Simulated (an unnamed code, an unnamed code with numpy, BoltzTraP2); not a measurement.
# VCl2O: deformation potentials from strained cells, part 2 of 2

Wanted: volume and shear deformation potentials of VCl2O, with elastic constants from the same runs. The cell was relaxed beforehand at this level; its volume lies 18.6 % under that of the starting entry.

unnamed code; DFT LDA+U, scalar-relativistic, plane waves, PAW.

So far. Step 5 (Strained cell: uniform, -0.5 %): The pressure is 0.75 GPa.

## 11. Strained cell: along z, -0.5 %

Contents of input.yaml:

```yaml
crystal:
  lattice:
    - [-1.7043102143, 5.6629686708, 1.8096926548]
    - [1.7043102143, -5.6629686708, 1.8096926548]
    - [1.7043102143, 5.6629686708, -1.8096926548]
  atoms:
    - { symbol: V, position: [0.9345475495, 0.9345475495, 0.0], spin: 0.82 }
    - { symbol: Cl, position: [0.8561079855, 0.4985369398, 0.3575710456] }
    - { symbol: Cl, position: [0.1409658942, 0.4985369398, 0.6424289544] }
    - { symbol: O, position: [0.4836935709, 0.4836935709, 0.0], spin: -0.12 }
kpoints:
  mp_grid: { grid: [8, 8, 8] }
hamiltonian:
  xc: lda
  hubbard: { sites: [{ species: V, l: d, u_eff: 3.25 }] }
scf:
  occupations: { method: gaussian, width: 0.01 }
  n_extra_bands: 7
output:
  forces: true
  stress: true
  eigenvalues: true
  populations: true
  eigenstates:
    kpoints:
      - [0.244148752, -0.244148752, -0.244148752]
      - [0.5, 0.5, 0.5]
      - [0.36314031, -0.36314031, -0.36315122]
  write_potential: true
  volumetric_format: npy
magnetization:
  spin_polarized: true
relax:
  adjacent_minimum: "off"
  f_tol: 0.002
  max_steps: 30
```

Run with:

```
dft run input.yaml --threads 2 --pin off --max-ram 5120MiB --backend cpu --events-out ev --progress --plain --runs-dir out
```

Run time: 54 s. Hardware: 2 threads of Intel Xeon 6975P-C (Granite Rapids), shared host; peak memory 0.81 GiB; 1.7 min of CPU time.

From the run's Fermi level; bands 1 to 33 are filled; both spin channels merged, filled and empty levels each in order. Levels at the listed points:

```csv
k1,k2,k3,band 31 (eV),band 32 (eV),band 33 (eV),band 34 (eV),band 35 (eV),band 36 (eV)
0.2441,-0.2441,-0.2441,-1.247,-1.238,-1.216,0.7814,1.342,1.585
0.5,0.5,0.5,-1.585,-1.491,-1.125,0.87,1.383,1.734
0.3631,-0.3631,-0.3632,-1.283,-1.261,-0.7762,1.105,1.17,1.825
```

The relaxation ends 0.3 meV an atom lower, with a largest force component of 5.0e-4 eV/Å.

## 12. Deformation potentials

Levels of different cells share no zero. Differences between bands need none; single edges are taken against no reference.

This step: DFT LDA+U, scalar-relativistic, plane waves, PAW (unnamed code with numpy post-processing).

This step gave:

```
modulus for uniform scaling (Voigt)     : 47.2 GPa
longitudinal constants                  : 112, 27.7, 183.1 GPa, along x, y and z of the run's Cartesian frame, ions relaxed
volume deformation potential of the gap : 5.486 eV, dE_gap/dlnV
```

Central differences at +-0.005; hydro per unit volume strain; mean over a degenerate set; potential at the nuclei: smooth potential under a Gaussian of 0.2 Å, mean over atoms; neither reference gives absolute potentials. Deformation, by row:

```
strain        band               point  kx (Å⁻¹)  ky (Å⁻¹)  kz (Å⁻¹)  dE/d(strain), from the electrostatic potential at the nuclei (eV)  the same from the deepest semicore band (eV)  lowest branch less the mean (eV)  highest branch less the mean (eV)
 hydro  conduction  (0.24,-0.24,-0.24)      -0.9         0         0                                                                  -                                             -                                 -                                  -
 hydro  conduction                   X         0    -0.555         0                                                                  -                                             -                                 -                                  -
 hydro     valence  (-0.64,0.64,-0.36)     0.505     0.555         0                                                                  -                                             -                                 -                                  -
    xx  conduction  (0.24,-0.24,-0.24)      -0.9         0         0                                                                  -                                             -                                 -                                  -
    xx  conduction                   X         0    -0.555         0                                                                  -                                             -                                 -                                  -
    xx     valence  (-0.64,0.64,-0.36)     0.505     0.555         0                                                                  -                                             -                                 -                                  -
    yy  conduction  (0.24,-0.24,-0.24)      -0.9         0         0                                                                  -                                             -                                 -                                  -
    yy  conduction                   X         0    -0.555         0                                                                  -                                             -                                 -                                  -
    yy     valence  (-0.64,0.64,-0.36)     0.505     0.555         0                                                                  -                                             -                                 -                                  -
    zz  conduction  (0.24,-0.24,-0.24)      -0.9         0         0                                                                  -                                             -                                 -                                  -
    zz  conduction                   X         0    -0.555         0                                                                  -                                             -                                 -                                  -
    zz     valence  (-0.64,0.64,-0.36)     0.505     0.555         0                                                                  -                                             -                                 -                                  -
```

One per cent more volume, by uniform scaling, moves the gap of 1.63 eV by +55 meV.

## 13. Outcome

| Quantity | Value |
| --- | --- |
| modulus for uniform scaling (Voigt) | 47.2 GPa |
| longitudinal constants | 112, 27.7, 183.1 GPa, along x, y and z of the run's Cartesian frame, ions relaxed |
| volume deformation potential of the gap | 5.486 eV, dE_gap/dlnV |

**Reading.** The gap changes by 5.49 eV per unit of uniform volume strain; no pressure coefficient is given, since the simple scheme used here fails for monoclinic and triclinic cells, for very soft cells and where levels near the edge can cross. Uniform shrinking of the cell narrows the gap. Differences between bands need no reference. Shifts of a single edge depend on the reference, and the one used here is not absolute. The cell carries a net moment that comes from the starting order; the ground state may order otherwise, with other bands. A valley off the symmetry points is so flat that its masses mean little at room temperature. Principal masses come from a fit over all directions and scatter against single directions by up to about 15 % where the bands are not parabolic. Heavy hole masses rest on level differences of a few meV, which the changing plane-wave count disturbs at this cutoff; they can be off by a quarter. With a net moment the two band edges can belong to opposite spins, so this gap need not be an optical one.

[Launcher and loader lines and one remark on files are left out of these logs.]

[Logs are printed without paths, hosts, clocks, repeated set-up lines and the standing remarks that a program may print on its own settings, such as how far it seeks lower states.]

[Hosts, paths, dates, database ids (printed as entryN), source tags and the programs' standing remarks are cut or masked in the printed files.]
